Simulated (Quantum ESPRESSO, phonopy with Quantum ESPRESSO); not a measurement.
## BaS (Fm-3m): phonons against volume

Aim: how the vibrations of BaS shift with volume, and the expansion that follows.

Method: DFT PBE+D3(BJ), scalar-relativistic, plane waves, GBRV ultrasoft pseudopotentials, in Quantum ESPRESSO 7.5.

Experimental background.

For BaS, rocksalt (bulk crystal), “High temperature equilibrium of 3D and 2D chalcogenide perovskites” (2022, arxiv:2212.01429) quotes earlier work: lattice constant a 6.387 Å [Literature value quoted for comparison; measurement temperature not given].

Most raw output is cut from this account.

**1. The starting structure**

Symmetry: Fm-3m, No. 225, cubic system. Conventional cell: a = 6.388 Å, b = 6.388 Å, c = 6.388 Å, α = 90.00°, β = 90.00°, γ = 90.00°. Ba has 6 S at 3.19 Å nearest. S has 6 Ba at 3.19 Å nearest. Farther neighbours and most contacts between anions are not listed.

**2. A first coarse run**

Before spending time, one coarse run tells the gap and the pressure of the starting cell.

probe.in

```
&control
   calculation = 'scf'
   prefix = 'x'
   outdir = './tmp'
   pseudo_dir = './pseudo'
   tprnfor = .true.
   tstress = .true.
   verbosity = 'high'
/
&system
   ibrav = 0
   nat = 2
   ntyp = 2
   ecutwfc = 40.0
   ecutrho = 240.0
   occupations = 'smearing'
   smearing = 'gaussian'
   degauss = 0.01
   vdw_corr = 'grimme-d3'
   dftd3_version = 4
   dftd3_threebody = .false.
/
&electrons
   conv_thr = 1.0d-07
   mixing_beta = 0.7
   electron_maxstep = 100
/
ATOMIC_SPECIES
 Ba    137.3270  Ba.upf
 S      32.0600  S.upf
CELL_PARAMETERS angstrom
     0.000000000    3.193750000    3.193750000
     3.193750000    0.000000000    3.193750000
     3.193750000    3.193750000    0.000000000
ATOMIC_POSITIONS crystal
 Ba     0.000000000   0.000000000   0.000000000
 S      0.500000000   0.500000000   0.500000000
K_POINTS automatic
 6 6 6 0 0 0
```

Command:

```
> OMP_NUM_THREADS=1 mpirun -n 8 pw.x -nk 8 -in probe.in > probe.out
```

Wall time 4.6 s (8 MPI ranks of Intel Xeon at 2.70GHz, shared host).

This step gave:

* volume per atom: 32.58 Å³
* pressure: -0.3620 GPa
* gap on the k-mesh: 2.188 eV

The start is under -0.36 GPa at this level and looks like an insulator or semiconductor on this mesh.

**3. Relaxation**

Phonons are second derivatives about a minimum, so cell and atoms are relaxed first, inside the symmetry of the start.

relax.in

```
&control
   calculation = 'vc-relax'
   prefix = 'x'
   outdir = './tmp'
   pseudo_dir = './pseudo'
   tprnfor = .true.
   tstress = .true.
   forc_conv_thr = 2.0d-05
   etot_conv_thr = 1.0d-07
   nstep = 40
/
&system
   ibrav = 0
   nat = 2
   ntyp = 2
   ecutwfc = 40.0
   ecutrho = 240.0
   occupations = 'fixed'
   nbnd = 10
   vdw_corr = 'grimme-d3'
   dftd3_version = 4
   dftd3_threebody = .false.
/
&electrons
   conv_thr = 1.0d-11
   mixing_beta = 0.7
   electron_maxstep = 100
/
&ions
/
&cell
   press_conv_thr = 0.1
/
ATOMIC_SPECIES
 Ba    137.3270  Ba.upf
 S      32.0600  S.upf
CELL_PARAMETERS angstrom
     0.000000000    3.193750000    3.193750000
     3.193750000    0.000000000    3.193750000
     3.193750000    3.193750000    0.000000000
ATOMIC_POSITIONS crystal
 Ba     0.000000000   0.000000000   0.000000000
 S      0.500000000   0.500000000   0.500000000
K_POINTS automatic
 8 8 8 0 0 0
```

Command:

```
> OMP_NUM_THREADS=1 mpirun -n 8 pw.x -nk 8 -in relax.in > relax.out
```

Run time: 20 s. Hardware: 8 MPI ranks; 2.6 min of CPU time.

The steps of the relaxation:

```csv
step,energy less that of the first step (eV),largest force (eV/Å),volume (Å³)
1,0.0000,0.0000,65.15
2,-0.0003,0.0000,65.03
3,-0.0005,0.0000,64.84
4,-0.0006,0.0000,64.60
5,-0.0006,0.0000,64.60
6,-0.0005,0.0000,64.60
```

```csv
"conventional cell, symmetrised",before,after,change
a (Å),6.388,6.370,-0.3 %
b (Å),6.388,6.370,-0.3 %
c (Å),6.388,6.370,-0.3 %
volume (Å³/atom),32.58,32.30,-0.8 %
```

The relaxed structure:

```cif
data_structure
_symmetry_space_group_name_H-M 'P 1'
_symmetry_Int_Tables_number 1
_cell_length_a 4.5039
_cell_length_b 4.5039
_cell_length_c 4.5039
_cell_angle_alpha 60.000
_cell_angle_beta 60.000
_cell_angle_gamma 60.000
_cell_volume 64.60
loop_
_atom_site_label
_atom_site_type_symbol
_atom_site_fract_x
_atom_site_fract_y
_atom_site_fract_z
_atom_site_occupancy
Ba1 Ba 0.00000 0.00000 0.00000 1
S2 S 0.50000 0.50000 0.50000 1
```

Numbers from this step:

```
volume per atom   : 32.30 Å³
pressure          : 0 GPa
gap on the k-mesh : 2.174 eV
```

After the last step pw.x solved the final cell once more on a basis chosen for it, which moves the energy without moving the atoms.

**4. Ground state at this cell**

A tight ground state at this cell gives the energy and pressure of this member.

scf.in

```
&control
   calculation = 'scf'
   prefix = 'x'
   outdir = './tmp'
   pseudo_dir = './pseudo'
   tprnfor = .true.
   tstress = .true.
/
&system
   ibrav = 0
   nat = 2
   ntyp = 2
   ecutwfc = 40.0
   ecutrho = 240.0
   occupations = 'fixed'
   nbnd = 10
   vdw_corr = 'grimme-d3'
   dftd3_version = 4
   dftd3_threebody = .false.
/
&electrons
   conv_thr = 1.0d-12
   mixing_beta = 0.7
   electron_maxstep = 100
/
ATOMIC_SPECIES
 Ba    137.3270  Ba.upf
 S      32.0600  S.upf
CELL_PARAMETERS angstrom
     0.000000000    3.184757073    3.184757073
     3.184757073    0.000000000    3.184757073
     3.184757073    3.184757073    0.000000000
ATOMIC_POSITIONS crystal
 Ba     0.000000000   0.000000000   0.000000000
 S      0.500000000   0.500000000   0.500000000
K_POINTS automatic
 8 8 8 0 0 0
```

Command:

```
> OMP_NUM_THREADS=1 mpirun -n 8 pw.x -nk 8 -in scf.in > scf.out
```

The job ended after 6.8 s (8 MPI ranks).

On a basis chosen for the relaxed cell the pressure is 0 GPa, small enough for phonons.

**5. Ph1.000 field d3hess**

d3hess.in

```
&input
   prefix = 'x'
   outdir = './tmp'
   step = 0.001
/
```

Command:

```
> d3hess.x -in d3hess.in > d3hess.out
```

It took 2.4 s on 1 thread.

**6. Born charges and dielectric tensor**

In a polar crystal the Born charges and ε∞ give the long-range dipole term that a finite supercell misses.

ph.in

```
phonons
&inputph
   prefix = 'x'
   outdir = './tmp'
   fildyn = 'x.dyn'
   tr2_ph = 1.0d-18
   epsil = .true.
/
0.000000000 0.000000000 0.000000000
```

scf.in is that of step 4.

Command:

```
> OMP_NUM_THREADS=1 mpirun -n 8 ph.x -nk 8 -in ph.in > ph.out
```

Elapsed: 70 s, on 8 MPI ranks; 9.3 min of CPU time.

Numbers from this step:

```
Γ frequencies : 4.79, 4.79, 4.79, 147.8, 147.8, 147.8 cm⁻¹ (negative: imaginary)
Γ symmetry    : T_1u G_15 G_4- I, T_1u G_15 G_4- I, T_1u G_15 G_4- I, T_1u G_15 G_4- I, T_1u G_15 G_4- I, T_1u G_15 G_4- I
```

ε∞:

```
4.84 0.00 0.00
0.00 4.84 0.00
0.00 0.00 4.84
```

Born charge (rows field, columns displacement), before the sum rule (e), principal values of the symmetric part by kind of site:

```csv
atom,atoms with these values,low,middle,high,mean
Ba1,1,2.62,2.62,2.62,2.62
S2,1,-2.62,-2.62,-2.62,-2.62
```

In full for Ba1:

```
2.62 0.00 0.00
0.00 2.62 0.00
0.00 0.00 2.62
```

The Born charges sum to zero within 6.2e-4 e; the rest is removed before use. Acoustic frequencies in this log differ from zero by the error of the sum rule, which ph.x does not impose.

**7. Forces on a displaced cell**

One atom (for the harmonic constants) or a pair of atoms (for the cubic ones) is moved by a few hundredths of an ångström; the forces on all atoms give a column of force constants. The threshold is tight because the forces are small.

System of this step: BaS. The structure is orthorhombic, space group Imm2 (No. 44). The conventional cell has a = 9.008 Å, b = 12.739 Å, c = 9.008 Å, α = 90.00°, β = 90.00°, γ = 90.00°. Nearest to Ba lie 6 S at 3.18 Å. Nearest to Ba lie 6 S at 3.18 to 3.20 Å. Ba has 6 S at 3.17 to 3.18 Å nearest. Nearest to S lie 6 Ba at 3.17 to 3.20 Å. Nearest to S lie 6 Ba at 3.18 Å. Farther neighbours and most contacts between anions are not listed.

disp-00002.in

```
&control
   calculation = 'scf'
   prefix = 'x'
   outdir = './tmp'
   pseudo_dir = './pseudo'
   tprnfor = .true.
   disk_io = 'none'
/
&system
   ibrav = 0
   nat = 16
   ntyp = 2
   ecutwfc = 40.0
   ecutrho = 240.0
   occupations = 'fixed'
   nbnd = 66
   vdw_corr = 'grimme-d3'
   dftd3_version = 4
   dftd3_threebody = .false.
/
&electrons
   conv_thr = 1.0d-11
   mixing_beta = 0.7
   electron_maxstep = 100
/
ATOMIC_SPECIES
 Ba    137.3270  Ba.upf
 S      32.0600  S.upf
CELL_PARAMETERS angstrom
     0.000000000    6.369514146    6.369514146
     6.369514146    0.000000000    6.369514146
     6.369514146    6.369514146    0.000000000
ATOMIC_POSITIONS crystal
 Ba     0.000000000   0.000000000   0.000000000
 Ba     0.500000000   0.000000000   0.000000000
 Ba     0.000000000   0.500000000   0.000000000
 Ba     0.500000000   0.500000000   0.000000000
 Ba     0.000000000   0.000000000   0.500000000
 Ba     0.500000000   0.000000000   0.500000000
 Ba     0.000000000   0.500000000   0.500000000
 Ba     0.500000000   0.500000000   0.500000000
 S      0.252220285   0.250000000   0.250000000
 S      0.750000000   0.250000000   0.250000000
 S      0.250000000   0.750000000   0.250000000
 S      0.750000000   0.750000000   0.250000000
 S      0.250000000   0.250000000   0.750000000
 S      0.750000000   0.250000000   0.750000000
 S      0.250000000   0.750000000   0.750000000
 S      0.750000000   0.750000000   0.750000000
K_POINTS automatic
 3 3 3 0 0 0
```

Command:

```
> OMP_NUM_THREADS=1 mpirun -n 4 pw.x -nk 4 -in disp-00002.in > disp-00002.out
```

Run time: 2.7 min. Hardware: 4 MPI ranks.

Numbers from this step:

```yaml
gap_on_the_k_mesh: 2.173 eV
```

At this level the gap is 2.17 eV on the k-mesh of the self-consistent run, which can miss the band edges.

**8. A displaced supercell**

disp-00001.in, as its differences from disp-00002.in of step 7:

```diff
@@ -33,3 +33,3 @@
 ATOMIC_POSITIONS crystal
- Ba     0.000000000   0.000000000   0.000000000
+ Ba     0.002220285   0.000000000   0.000000000
  Ba     0.500000000   0.000000000   0.000000000
@@ -41,3 +41,3 @@
  Ba     0.500000000   0.500000000   0.500000000
- S      0.252220285   0.250000000   0.250000000
+ S      0.250000000   0.250000000   0.250000000
  S      0.750000000   0.250000000   0.250000000
```

Command:

```
> OMP_NUM_THREADS=1 mpirun -n 4 pw.x -nk 4 -in disp-00001.in > disp-00001.out
```

Run time: 2.7 min. Hardware: 4 MPI ranks.

**9. Phonons, V/V0 1**

This step: DFT PBE+D3(BJ), scalar-relativistic, plane waves, GBRV ultrasoft pseudopotentials (phonopy with Quantum ESPRESSO 4.10.0 / 7.5).

Run time: 2.7 min. Hardware: 8 threads.

This step gave:

```yaml
point_group: m-3m
highest_frequency: 251.6 cm⁻¹
debye_temperature_from_the_second_moment: 262 K
lowest_frequency_on_the_path: 0 cm⁻¹
zero_point_energy: 0.04852 eV/cell
gamma_frequencies: 0, 0, 0, 147.4, 147.4, 147.4 cm⁻¹ (negative: imaginary)
```

Phonopy, LO-TO term from ph.x's tensors. Phonon branches along the path, in cm⁻¹:

```csv
point,branch 1,branch 2,branch 3,branch 4,branch 5,branch 6
Γ,0,0,0,147,147,252
halfway,54,54,96,162,162,218
X,62,62,102,157,157,178
halfway,64,74,101,158,162,178
U,68,96,96,159,176,180
jump to K,68,96,96,159,176,180
halfway,64,64,100,154,170,230
Γ,0,0,0,147,147,252
halfway,56,56,90,157,157,242
L,74,74,134,168,168,227
halfway,74,82,119,164,172,204
W,88,88,89,164,175,175
halfway,72,77,99,160,164,178
X,62,62,102,157,157,178
```

Harmonic. Thermo, by row:

```csv
T (K),F_vib (meV/atom),S (J/mol-atom/K),C_V (J/mol-atom/K)
0,24.26,0,0
50,23.42,5.324,10.07
100,18.02,15.33,18.46
150,7.87,23.51,21.61
200,-6.04,29.94,22.96
250,-22.95,35.14,23.64
300,-42.31,39.48,24.02
350,-63.76,43.21,24.26
400,-87.01,46.46,24.41
450,-111.8,49.34,24.52
500,-138.1,51.93,24.6
550,-165.6,54.27,24.66
600,-194.3,56.42,24.7
650,-224.1,58.4,24.74
700,-254.8,60.23,24.76
750,-286.5,61.95,24.79
800,-319,63.55,24.8
850,-352.3,65.05,24.82
900,-386.4,66.47,24.83
950,-421.2,67.81,24.84
1000,-456.7,69.09,24.85
```

Phonopy on the run's constants, 15x15x15 mesh, Gaussian sigma 2.0 cm⁻¹. Modes against wavenumber; read off at these points; values in 1/cm⁻¹/cell:

```csv
wavenumber (cm⁻¹),Ba,S
-5.0,8.3e-6,0
0.0,1.3e-4,3.0e-5
5.0,8.9e-6,0
10.0,0,0
15.0,4.9e-4,1.1e-4
20.0,8.6e-4,1.9e-4
25.0,9.9e-4,2.1e-4
30.0,0.00302,5.9e-4
35.0,0.00199,3.7e-4
40.0,0.00470,8.0e-4
45.0,0.00634,9.8e-4
50.0,0.0102,0.00149
55.0,0.0126,0.00149
60.0,0.0286,0.0032
65.0,0.0540,0.00531
70.0,0.0882,0.00448
72.3,0.102,0.00426
75.0,0.0791,0.00354
80.0,0.0442,0.00226
85.0,0.0371,0.00210
90.0,0.0190,0.00130
95.0,0.0132,0.00112
100.0,0.0258,0.00154
105.0,0.0388,0.00217
107.3,0.0436,0.00231
110.0,0.0353,0.00187
115.0,0.0267,0.00121
120.0,0.0143,5.2e-4
125.0,0.00964,2.6e-4
130.0,0.00660,1.0e-4
135.0,0.00125,3.5e-6
140.0,1.0e-5,0
145.0,1.5e-4,7.9e-4
150.0,0.00146,0.00980
155.0,0.00283,0.0316
160.0,0.00939,0.127
161.6,0.0100,0.140
165.0,0.00619,0.0907
170.0,0.00423,0.0649
175.0,0.00304,0.0450
180.0,0.00128,0.0268
185.0,3.3e-4,0.0148
190.0,2.5e-4,0.0162
195.0,2.1e-4,0.0142
200.0,2.7e-4,0.0170
205.0,3.2e-4,0.0131
210.0,4.7e-4,0.0163
215.0,5.8e-4,0.0135
220.0,7.4e-4,0.0156
225.0,0.00104,0.0155
230.0,0.00101,0.0106
235.0,0.00112,0.00844
240.0,0.00107,0.00655
245.0,8.8e-4,0.00455
250.0,4.2e-4,0.00191
255.0,1.9e-5,7.5e-5
260.0,0,0
```

No LO-TO term. The modes at Γ (shares of kinetic energy by element, %):

```csv
mode,frequency (cm⁻¹),symmetry,Ba %,S %
1,0.0,T1u,81,19
2,0.0,T1u,81,19
3,0.0,T1u,81,19
4,147.4,T1u,19,81
5,147.4,T1u,19,81
6,147.4,T1u,19,81
```

Displacements in mode 4 (147.4 cm⁻¹), the largest set to 1:
```
Ba1 -0.23 -0.01  0.00
S2   1.00  0.04  0.00
```

No mode is imaginary beyond numerical noise along the path.

The time given is that of the 2 pw.x runs on displaced cells behind this step, not all of which are shown.

**10. Ground state at this cell, V/V0 1.015**

This step: DFT PBE+D3(BJ), scalar-relativistic, plane waves, GBRV ultrasoft pseudopotentials (Quantum ESPRESSO 7.5).

System of this step: BaS. Symmetry: Fm-3m, No. 225, cubic system. The conventional cell has a = 6.401 Å, b = 6.401 Å, c = 6.401 Å, α = 90.00°, β = 90.00°, γ = 90.00°. Nearest to Ba lie 6 S at 3.20 Å. Nearest to S lie 6 Ba at 3.20 Å. Farther neighbours and most contacts between anions are not listed.

Edit scf.in of step 6 so:

```diff
@@ -29,5 +29,5 @@
 CELL_PARAMETERS angstrom
-     0.000000000    3.184757073    3.184757073
-     3.184757073    0.000000000    3.184757073
-     3.184757073    3.184757073    0.000000000
+     0.000000000    3.200601896    3.200601896
+     3.200601896    0.000000000    3.200601896
+     3.200601896    3.200601896    0.000000000
 ATOMIC_POSITIONS crystal
```

Command:

```
> OMP_NUM_THREADS=1 mpirun -n 8 pw.x -nk 8 -in scf.in > scf.out
```

Run time: 5.6 s. Hardware: 8 MPI ranks; 42 s of CPU time.

At this level the gap is 2.20 eV on the k-mesh of the self-consistent run, which can miss the band edges.

**11. Ph1.015 field d3hess**

d3hess.in is that of step 5.

Command:

```
> d3hess.x -in d3hess.in > d3hess.out
```

Elapsed: 2.1 s, on 1 thread.

**12. Zone-centre response**

ph.in is that of step 6.

scf.in is that of step 10.

Command:

```
> OMP_NUM_THREADS=1 mpirun -n 8 ph.x -nk 8 -in ph.in > ph.out
```

The job ended after 64 s (8 MPI ranks).

ε∞:

```
4.80 0.00 0.00
0.00 4.80 0.00
0.00 0.00 4.80
```

The Born charges sum to zero within 5.8e-4 e; the rest is removed before use. Acoustic frequencies in this log differ from zero by the error of the sum rule, which ph.x does not impose.

**13. A displaced supercell**

System of this step: BaS. Symmetry: Imm2, No. 44, orthorhombic system. The conventional cell has a = 9.053 Å, b = 12.802 Å, c = 9.053 Å, α = 90.00°, β = 90.00°, γ = 90.00°. Nearest to Ba lie 6 S at 3.19 to 3.21 Å. Ba has 6 S at 3.20 Å nearest. Nearest to Ba lie 6 S at 3.20 Å. Nearest to S lie 6 Ba at 3.20 Å. Farther neighbours and most contacts between anions are not listed.

Edit disp-00001.in of step 8 so:

```diff
@@ -29,7 +29,7 @@
 CELL_PARAMETERS angstrom
-     0.000000000    6.369514146    6.369514146
-     6.369514146    0.000000000    6.369514146
-     6.369514146    6.369514146    0.000000000
+     0.000000000    6.401203793    6.401203793
+     6.401203793    0.000000000    6.401203793
+     6.401203793    6.401203793    0.000000000
 ATOMIC_POSITIONS crystal
- Ba     0.002220285   0.000000000   0.000000000
+ Ba     0.002209293   0.000000000   0.000000000
  Ba     0.500000000   0.000000000   0.000000000
```

Command:

```
> OMP_NUM_THREADS=1 mpirun -n 4 pw.x -nk 4 -in disp-00001.in > disp-00001.out
```

Elapsed: 2.8 min, on 4 MPI ranks.

**14. Lattice dynamics at this volume, V/V0 1.015**

This step: DFT PBE+D3(BJ), scalar-relativistic, plane waves, GBRV ultrasoft pseudopotentials (phonopy with Quantum ESPRESSO 4.10.0 / 7.5).

The job ended after 2.8 min (8 threads).

Phonopy, LO-TO term from ph.x's tensors. Phonon branches along the path, in cm⁻¹:

```csv
point,branch 1,branch 2,branch 3,branch 4,branch 5,branch 6
Γ,0,0,0,142,142,248
halfway,54,54,93,157,157,215
X,63,63,101,152,152,174
halfway,64,74,100,153,158,174
U,67,95,95,154,171,175
jump to K,67,95,95,154,171,175
halfway,62,64,97,150,165,226
Γ,0,0,0,142,142,248
halfway,55,55,88,152,152,238
L,72,72,132,164,164,223
halfway,72,81,117,159,168,200
W,86,88,88,160,170,170
halfway,72,76,98,156,159,174
X,63,63,101,152,152,174
```

No mode is imaginary beyond numerical noise along the path. The highest zone-centre mode (no LO–TO term) moved by -3.4 % for a volume change of +1.5 %.

The time given is that of the 2 pw.x runs on displaced cells behind this step, not all of which are shown.

**15. Self-consistent run, V/V0 0.985**

This step: DFT PBE+D3(BJ), scalar-relativistic, plane waves, GBRV ultrasoft pseudopotentials (Quantum ESPRESSO 7.5).

System of this step: BaS. It takes space group Fm-3m (No. 225, cubic). The conventional cell has a = 6.338 Å, b = 6.338 Å, c = 6.338 Å, α = 90.00°, β = 90.00°, γ = 90.00°. Nearest to Ba lie 6 S at 3.17 Å. S has 6 Ba at 3.17 Å nearest. Farther neighbours and most contacts between anions are not listed.

Edit scf.in of step 12 so:

```diff
@@ -29,5 +29,5 @@
 CELL_PARAMETERS angstrom
-     0.000000000    3.200601896    3.200601896
-     3.200601896    0.000000000    3.200601896
-     3.200601896    3.200601896    0.000000000
+     0.000000000    3.168752999    3.168752999
+     3.168752999    0.000000000    3.168752999
+     3.168752999    3.168752999    0.000000000
 ATOMIC_POSITIONS crystal
```

Command:

```
> OMP_NUM_THREADS=1 mpirun -n 8 pw.x -nk 8 -in scf.in > scf.out
```

Wall time 6.2 s (8 MPI ranks).

The run ends at a pressure of 0.70 GPa.

**16. Ph0.985 field d3hess**

d3hess.in is that of step 11.

Command:

```
> d3hess.x -in d3hess.in > d3hess.out
```

The job ended after 2.4 s (1 thread).

**17. Born charges and dielectric tensor**

ph.in is that of step 12.

scf.in is that of step 15.

Command:

```
> OMP_NUM_THREADS=1 mpirun -n 8 ph.x -nk 8 -in ph.in > ph.out
```

Wall time 82 s (8 MPI ranks).

ε∞:

```
4.88 0.00 0.00
0.00 4.88 0.00
0.00 0.00 4.88
```

The Born charges sum to zero within 6.6e-4 e; the rest is removed before use. Acoustic frequencies in this log differ from zero by the error of the sum rule, which ph.x does not impose.

**18. A displaced supercell**

System of this step: BaS. Symmetry: Imm2, No. 44, orthorhombic system. Conventional cell: a = 8.963 Å, b = 12.675 Å, c = 8.963 Å, α = 90.00°, β = 90.00°, γ = 90.00°. Nearest to Ba lie 6 S at 3.15 to 3.18 Å. Ba has 6 S at 3.17 Å nearest. Nearest to Ba lie 6 S at 3.17 Å. Nearest to S lie 6 Ba at 3.17 Å. Farther neighbours and most contacts between anions are not listed.

Edit disp-00001.in of step 13 so:

```diff
@@ -29,7 +29,7 @@
 CELL_PARAMETERS angstrom
-     0.000000000    6.401203793    6.401203793
-     6.401203793    0.000000000    6.401203793
-     6.401203793    6.401203793    0.000000000
+     0.000000000    6.337505997    6.337505997
+     6.337505997    0.000000000    6.337505997
+     6.337505997    6.337505997    0.000000000
 ATOMIC_POSITIONS crystal
- Ba     0.002209293   0.000000000   0.000000000
+ Ba     0.002231499   0.000000000   0.000000000
  Ba     0.500000000   0.000000000   0.000000000
```

Command:

```
> OMP_NUM_THREADS=1 mpirun -n 4 pw.x -nk 4 -in disp-00001.in > disp-00001.out
```

The job ended after 2.6 min (4 MPI ranks).

**19. Lattice dynamics at this volume, V/V0 0.985**

This step: DFT PBE+D3(BJ), scalar-relativistic, plane waves, GBRV ultrasoft pseudopotentials (phonopy with Quantum ESPRESSO 4.10.0 / 7.5).

The job ended after 2.7 min (8 threads).

No mode is imaginary beyond numerical noise along the path. The highest zone-centre mode (no LO–TO term) moved by +3.5 % for a volume change of -1.5 %.

The time given is that of the 2 pw.x runs on displaced cells behind this step, not all of which are shown.

**20. Ground state at this cell, V/V0 1.03**

This step: DFT PBE+D3(BJ), scalar-relativistic, plane waves, GBRV ultrasoft pseudopotentials (Quantum ESPRESSO 7.5).

System of this step: BaS. It takes space group Fm-3m (No. 225, cubic). Conventional cell: a = 6.433 Å, b = 6.433 Å, c = 6.433 Å, α = 90.00°, β = 90.00°, γ = 90.00°. Ba has 6 S at 3.22 Å nearest. Nearest to S lie 6 Ba at 3.22 Å. Farther neighbours and most contacts between anions are not listed.

Edit scf.in of step 17 so:

```diff
@@ -29,5 +29,5 @@
 CELL_PARAMETERS angstrom
-     0.000000000    3.168752999    3.168752999
-     3.168752999    0.000000000    3.168752999
-     3.168752999    3.168752999    0.000000000
+     0.000000000    3.216291372    3.216291372
+     3.216291372    0.000000000    3.216291372
+     3.216291372    3.216291372    0.000000000
 ATOMIC_POSITIONS crystal
```

Command:

```
> OMP_NUM_THREADS=1 mpirun -n 8 pw.x -nk 8 -in scf.in > scf.out
```

Run time: 6.3 s. Hardware: 8 MPI ranks.

The run ends at a pressure of -1.24 GPa.

(Part 1 of 2 ends here.)

[Logs are printed without paths, hosts, clocks, repeated set-up lines and the standing remarks that a program may print on its own settings, such as how far it seeks lower states.]

[Hosts, paths, dates, database ids (printed as entryN), source tags and the programs' standing remarks are cut or masked in the printed files.]

[A step with changed settings may run another functional than the one named; its input shows which.]

[Pressures of single members of a volume series are the stress at the run's cutoff; with an incomplete basis they can lie off −dE/dV of the same runs, and they are not shown converged.]
